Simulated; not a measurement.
# MgH2 (P4_2/mnm): H_i (4-fold void), q = +1, part 2 of 2

How does the lattice of MgH2 (P4_2/mnm) respond to H_i (4-fold void) at charge +1, and which states lie at the filling edge? The model is a cell of 72 host atoms with 1 H put in.

Plane-wave PAW DFT, PBEsol; relaxation and single points of a defect supercell at fixed charge in a uniform background.

So far. Step 2 (Relaxing the atoms, PBEsol): Among the atoms that came to bonding distance: H16–H73 0.78 Å (from 1.79).

### 3. Levels and charges at this geometry

Level of this step: plane-wave PAW DFT, PBEsol; single point of a charged defect supercell on the structure relaxed with PBEsol.

This run also reports how far each state near the gap is spread.

Input file qp1.point/input.yaml:

```yaml
crystal:
  checkpoint: "../qp1.relax_smeared.run"
  host: checkpoint
total_charge: 1
basis:
  ecutwfc: 420
  xc_grid: 2
hamiltonian:
  xc: pbesol
kpoints:
  mp_grid: { grid: [1, 1, 1] }
scf:
  occupations: { method: fermi_dirac, width: 0.01 }
  max_iter: 80
output:
  forces: true
  eigenvalues: true
  charged_corrections:
    epsilon: [4.16, 4.16, 4.21]
    static_epsilon: [11.89, 11.89, 8.5]
    defect_position: [0.25, 0.0, 0.75]
  eigenstates: { localisation: true }
  populations: true
  band_densities: [{ bands: [v1, v1] }, { bands: [c1, c1] }]
  write_density: true
  write_potential: true
  volumetric_format: npy
checkpoint:
  read: "../qp1.relax_smeared.run"
  write: "../qp1.point.run"
  compress: false
  write_wavefunctions: false
  write_every: 100000
```

Command:

```bash
$ dft run input.yaml --threads 4 --pin off --max-ram 7536MiB --backend cpu --events-out ev --progress --plain --runs-dir out
```

Numbers of over 12 decimals in the logs are rounded to 6 here.

Log:

```text
[...]
crystal.checkpoint: the structure is that of <dir>, a `relax` run, at its step 17: its result, under pbesol at a charge of 1 e; 73 atoms read, 0 with a starting moment; crystal.structure_sha256 for this input is
[...]
Crystal: 73 atoms, lattice volume = 723.489 Å³
Basis set: ecut = 420 eV, 14111 PW (Γ), exchange–correlation on 120×120×128 points (8 copies of the dense FFT grid, shifted against one another)
Bands: 217, of which v1, the nominal top of the filled ones, is band 144 counted from 1 (143 counted from 0)
Symmetry: 1 space group operations
[...]
k-points: 1
[...]
SCF iter   1: F=—  HF=-46671.098782 eV  |F-HF|=—  |Δ(HF+E_count)|=         —  Δρ=1.50e-6  dr2=1.80e-8  ethr=1.97e-11  ⟨swp⟩=4.0  Hψ=511  notcnv=0
[...]
SCF iter   2: F=-46671.098782 eV  HF=-46671.098782 eV  |F-HF|=3.07e-9  |Δ(HF+E_count)|=   4.23e-9  Δρ=9.19e-7  dr2=7.19e-9  ethr=6.24e-12  ⟨swp⟩=6.0  Hψ=842  notcnv=0
SCF 1 converged in 2 iterations: F = -46671.098782 eV  dr2 = 7.19e-9
[...]
SCF converged after 2 iterations
Free energy (F): -46671.098782 eV
[...]
Internal energy: -46671.098782 eV  (E = F + TS)
E sigma→0 (E₀):  -46671.098782 eV
Fermi energy:    3.921243 eV
[...]
--- Forces (eV/Å), atoms counted from 1 ---
  atom   1  Mg    -0.00053206     0.00040167    -0.00012222
  atom   2  Mg     0.00049092     0.00048629     0.00016906
  [... 2 atoms left out ...]
  atom   5  H     -0.00032520     0.00024608    -0.00005152
  [... 7 atoms left out ...]
  atom  13  Mg    -0.00160863     0.00124384    -0.00024121
  atom  14  Mg     0.00045039     0.00044675    -0.00024844
  [... 1 atom left out ...]
  atom  16  H      0.00150231     0.00149092    -0.00006650
  atom  17  H     -0.00028389    -0.00005666     0.00003560
  [... 13 atoms left out ...]
  atom  31  Mg    -0.00022182    -0.00049734    -0.00014493
  [... 1 atom left out ...]
  atom  33  H      0.00058661     0.00027937     0.00042545
  [... 2 atoms left out ...]
  atom  36  H     -0.00070503     0.00007828     0.00007719
  [... 13 atoms left out ...]
  atom  50  Mg     0.00006500    -0.00011386    -0.00064820
  [... 22 atoms left out ...]
  atom  73  H     -0.00069576    -0.00090700     0.00013901
  max |Σ_I F_I| component: 3.95e-5 eV/Å
[...]
F Makov-Payne    = n/a  (the rows are of the electrons' constant alone; dft place-levels tells what screens the charge)
[...]
--- Band table (eV) ---
[...]
--- Löwdin populations: 73 sites ---
  site symbol       q [e]
     0     Mg      8.5570
     1     Mg      8.5622
  [... 2 atoms left out ...]
     4      H      1.6720
  [... 7 atoms left out ...]
    12     Mg      8.5653
    13     Mg      8.5622
  [... 1 atom left out ...]
    15      H      1.0093
    16      H      1.6720
  [... 13 atoms left out ...]
    30     Mg      8.5660
  [... 1 atom left out ...]
    32      H      1.6651
  [... 2 atoms left out ...]
    35      H      1.6745
  [... 13 atoms left out ...]
    49     Mg      8.5684
  [... 22 atoms left out ...]
    72      H      1.0086
  spilling = 0.006709 (of n_electrons = 288.000000)
--- Band densities, each state counted as filled ---
  window                                       electrons  max residual (eV)  cut levels
  bands: [v1, v1]                               2.000000             3.4e-9           0
  bands: [c1, c1]                               2.000000             3.2e-5           0
```

The job ended after 1.5 s (4 threads of Intel Xeon 6975P-C (Granite Rapids), shared host; peak memory 0.88 GiB).

From eigenstates.tsv, first k-point; energies on the run's zero. The participation number counts the atoms that a state is spread over, of 73; bands count from 0.

| spin | band | energy (eV) | occupation | participation | largest share on | share |
| --- | --- | --- | --- | --- | --- | --- |
| both | 138 | 1.626 | 2.00 | 20.5 | H4 | 0.10 |
| both | 139 | 1.636 | 2.00 | 14.3 | H27 | 0.15 |
| both | 140 | 1.676 | 2.00 | 17.4 | H15 | 0.08 |
| both | 141 | 1.691 | 2.00 | 19.4 | H34 | 0.10 |
| both | 142 | 1.708 | 2.00 | 17.7 | H40 | 0.09 |
| both | 143 | 1.719 | 2.00 | 19.1 | H63 | 0.07 |
| both | 144 | 6.120 | 0.00 | 24.1 | H16 | 0.12 |
| both | 145 | 6.685 | 0.00 | 32.5 | H72 | 0.08 |
| both | 146 | 6.797 | 0.00 | 40.2 | H73 | 0.06 |
| both | 147 | 6.826 | 0.00 | 34.7 | Mg38 | 0.08 |
| both | 148 | 6.957 | 0.00 | 52.4 | H65 | 0.04 |

Under PBEsol at the zone centre alone, the highest filled state is spread over 19 of 73 atoms, and the lowest empty one, 4.40 eV above it, is spread over 24 of 73 atoms.

Valence electrons by atom (Löwdin), nearest atoms first, with the excess over far atoms of the same element, which can also hold differences between inequivalent host sites (the log counts sites from 0):

```csv
atom,distance from the centre (Å),electrons,excess
H73,1.41,1.009,-0.665
H17,1.73,1.672,-0.001
H33,1.74,1.665,-0.008
H36,1.81,1.674,0.001
H16,2.11,1.009,-0.664
Mg14,2.38,8.562,0.003
Mg31,2.39,8.566,0.007
Mg13,2.59,8.565,0.006
```

Smooth density of the highest filled band in the ac plane at fractional y = 0.000, through the centre, with atoms of Mg within 0.45 Å of it.

Values in units of 1e-2 Å⁻³, 13 rows by 16 columns, each cell a mean:
```
0.1 0.1 0.1 0.0 0.0 0.0 0.0 0.0 0.0 0.0 0.0 0.0 0.0 0.0 0.0 0.1
0.5 0.9 0.5 0.2 0.0 0.0 0.0 0.0 0.0 0.0 0.0 0.0 0.0 0.0 0.0 0.1
0.6 0.9 0.6 0.2 0.0 0.0 0.0 0.0 0.0 0.0 0.0 0.0 0.0 0.0 0.0 0.1
0.1 0.2 0.1 0.0 0.0 0.0 0.0 0.0 0.0 0.0 0.0 0.0 0.0 0.0 0.0 0.1
0.1 0.2 0.2 0.1 0.0 0.0 0.0 0.0 0.0 0.0 0.0 0.0 0.0 0.0 0.0 0.2
0.5 1.0 0.7 0.2 0.1 0.0 0.0 0.0 0.0 0.0 0.0 0.0 0.0 0.0 0.0 0.1
0.5 1.0 0.6 0.2 0.0 0.0 0.0 0.0 0.0 0.0 0.0 0.0 0.0 0.1 0.1 0.0
0.1 0.2 0.1 0.0 0.1 0.1 0.1 0.0 0.0 0.0 0.0 0.0 0.1 0.3 0.3 0.1
0.3 0.0 0.1 0.1 0.2 0.2 0.2 0.1 0.2 0.1 0.1 0.0 0.1 0.4 0.5 0.2
0.1 0.1 0.1 0.0 0.1 0.1 0.1 0.0 0.0 0.0 0.0 0.0 0.1 0.3 0.3 0.1
0.4 0.9 0.6 0.1 0.0 0.0 0.0 0.0 0.0 0.0 0.0 0.0 0.0 0.1 0.1 0.0
0.5 1.0 0.7 0.2 0.1 0.0 0.0 0.0 0.0 0.0 0.0 0.0 0.0 0.0 0.0 0.1
0.1 0.3 0.2 0.1 0.0 0.0 0.0 0.0 0.0 0.0 0.0 0.0 0.0 0.0 0.0 0.2
```
Columns run along a (9.0 Å), rows up along c (9.0 Å). Atoms in or near the plane, at fractional coordinates: Mg at (0.00, 0.00), Mg at (0.00, 0.33), Mg at (0.00, 0.67), Mg at (0.52, 0.02), Mg at (0.49, 0.33), Mg at (0.52, 0.65).

Smooth density of the lowest empty band in the ac plane at fractional y = 0.000, through the centre, with atoms of Mg within 0.45 Å of it.

Values in Å⁻³, 13 rows by 16 columns, each cell a mean:
```
0.000 0.001 0.005 0.013 0.022 0.025 0.014 0.003 0.000 0.000 0.002 0.005 0.006 0.004 0.001 0.000
0.001 0.001 0.007 0.024 0.048 0.069 0.039 0.005 0.000 0.000 0.000 0.003 0.004 0.003 0.001 0.000
0.001 0.001 0.008 0.024 0.050 0.073 0.041 0.005 0.000 0.000 0.000 0.003 0.004 0.003 0.001 0.000
0.000 0.001 0.005 0.014 0.024 0.028 0.016 0.003 0.000 0.000 0.002 0.005 0.006 0.004 0.001 0.000
0.001 0.000 0.002 0.005 0.008 0.008 0.004 0.001 0.001 0.002 0.006 0.008 0.008 0.005 0.002 0.000
0.000 0.000 0.001 0.003 0.003 0.002 0.001 0.000 0.000 0.003 0.007 0.009 0.007 0.004 0.001 0.000
0.000 0.000 0.002 0.003 0.003 0.002 0.001 0.000 0.000 0.002 0.005 0.006 0.005 0.003 0.000 0.000
0.000 0.001 0.003 0.004 0.004 0.003 0.001 0.000 0.000 0.001 0.003 0.004 0.003 0.002 0.000 0.000
0.000 0.002 0.004 0.005 0.005 0.004 0.002 0.000 0.000 0.001 0.002 0.003 0.002 0.001 0.000 0.001
0.000 0.001 0.003 0.004 0.004 0.003 0.001 0.000 0.000 0.001 0.003 0.004 0.003 0.002 0.000 0.000
0.000 0.000 0.002 0.003 0.003 0.002 0.001 0.000 0.000 0.001 0.004 0.006 0.005 0.003 0.000 0.000
0.000 0.000 0.001 0.003 0.003 0.002 0.001 0.000 0.000 0.003 0.007 0.009 0.007 0.004 0.001 0.000
0.001 0.000 0.002 0.005 0.007 0.007 0.004 0.001 0.000 0.002 0.006 0.009 0.008 0.005 0.002 0.000
```
Columns run along a (9.0 Å), rows up along c (9.0 Å). Atoms in or near the plane, at fractional coordinates: Mg at (0.00, 0.00), Mg at (0.00, 0.33), Mg at (0.00, 0.67), Mg at (0.52, 0.02), Mg at (0.49, 0.33), Mg at (0.52, 0.65).

Electrostatic potential energy in the ac plane at fractional y = 0.000, through the centre, with atoms of Mg within 0.45 Å of it. With pseudopotentials it is smooth inside the atoms' cores, unlike the true potential.

Values in eV, 13 rows by 16 columns, each cell a mean:
```
-40  -7   5   7   7   6   2 -11 -28 -10   3   7   7   6  -2 -32
  0   4   7   7   6   4   3   2   2   4   6   7   8   7   5   1
  1   4   7   7   6   4   3   3   2   4   6   7   8   7   5   2
-35  -6   5   7   7   6   2  -9 -23  -9   3   7   7   6  -1 -28
-54 -12   4   7   8   7   1 -27 -60 -29   1   6   7   5  -4 -45
 -7   2   6   8   8   7   4  -4 -14  -5   4   7   8   7   3  -4
  3   5   7   8   8   7   5   3   2   4   7   8   8   7   6   4
-17  -1   6   8   8   6   1 -14 -16  -1   6   8   8   7   2 -13
-59 -15   4   7   7   5  -7 -52 -57 -11   5   7   8   5  -5 -49
-21  -2   5   8   8   6   0 -17 -20  -1   6   8   8   6   1 -15
  3   5   7   8   8   7   5   3   2   4   7   8   8   7   6   4
 -4   2   6   8   8   7   4  -3 -11  -3   4   7   8   7   4  -3
-51 -11   4   7   8   7   1 -26 -58 -28   1   6   7   6  -4 -42
```
Columns run along a (9.0 Å; values clipped at the 3rd and 97th percentile), rows up along c (9.0 Å). Atoms in or near the plane, at fractional coordinates: Mg at (0.00, 0.00), Mg at (0.00, 0.33), Mg at (0.00, 0.67), Mg at (0.52, 0.02), Mg at (0.49, 0.33), Mg at (0.52, 0.65).

From the caveats of place-levels on the PBEsol run of this state at the zone centre alone, each cut to its opening words:

- charge +1: it parts from the run at its places by a charge that spreads by about 2.2 Å along one vector (1.6 Å or more is wide), by the spins about the atoms, where the [...]
- charge +1: its only k-point is the zone centre, where a defect's energies can be off by tenths of an eV or more
- charge +1: its displacements don't fall off away from the defect: farther atoms stand 0.043 Å off the host's places

### 4. Outcome

| Quantity | Value |
| --- | --- |
| charge | +1 |
| total moment | none, the run has no spin polarisation |
| energy gained in the first finished relaxation of this state as set up | 2.56 eV, from the start as set up |
| largest displacement from the places given at the start | 1.41 Å |
| neighbours of H73 | H 0.78, Mg 2.23, Mg 2.34, Mg 2.34, H 2.45, H 2.45, H 2.46, H 2.46 Å |
| highest filled state at the first k-point | spread over 19 of 73 atoms |
| lowest empty state at the first k-point | 4.40 eV above it, spread over 24 of 73 atoms |

**Reading.** At charge +1 the cell relaxes by 2.56 eV from its start (a figure that depends in part on that start) in its first finished relaxation; after the last one (PBEsol) atoms stand up to 1.41 Å from the places given at the start; at the first k-point the highest filled state is spread over 19 of 73 atoms and the lowest empty one lies 4.40 eV above it. place-levels (PBEsol) holds charge +1 at 0 μB. The energy fell by 2.557 eV from the randomly displaced start; against the sites as typed, H73 ends farthest off, by 1.41 Å, once the mean shift is taken out. H73 ends 1.41 Å from where it was put, so the defect's name tells the start alone. Against a neutral run at the same places, place-levels reads the difference in charge as wide (2.17 Å where it is widest against the cell, wide from 1.55 Å); the carrier so read can be that of either run. Limits: sampling at the zone centre alone can move energies of charged and open-shell states by tenths of an eV or more in cells of this size; the images are only 9.0 Å apart; PBEsol makes the gap too small and tends to spread out bound carriers.

[Logs are printed without paths, hosts, clocks, repeated set-up lines and the standing remarks that a program may print on its own settings, such as how far it seeks lower states.]

[Hosts, paths, dates, database ids (printed as entryN), source tags and the programs' standing remarks are cut or masked in the printed files.]

[A defect's name tells the site on which it was built; relaxed atoms can leave that site.]

[For some hosts the program warned that the k-mesh of the response run may be too coarse for force constants and the static dielectric constant; such warnings are not shown here.]
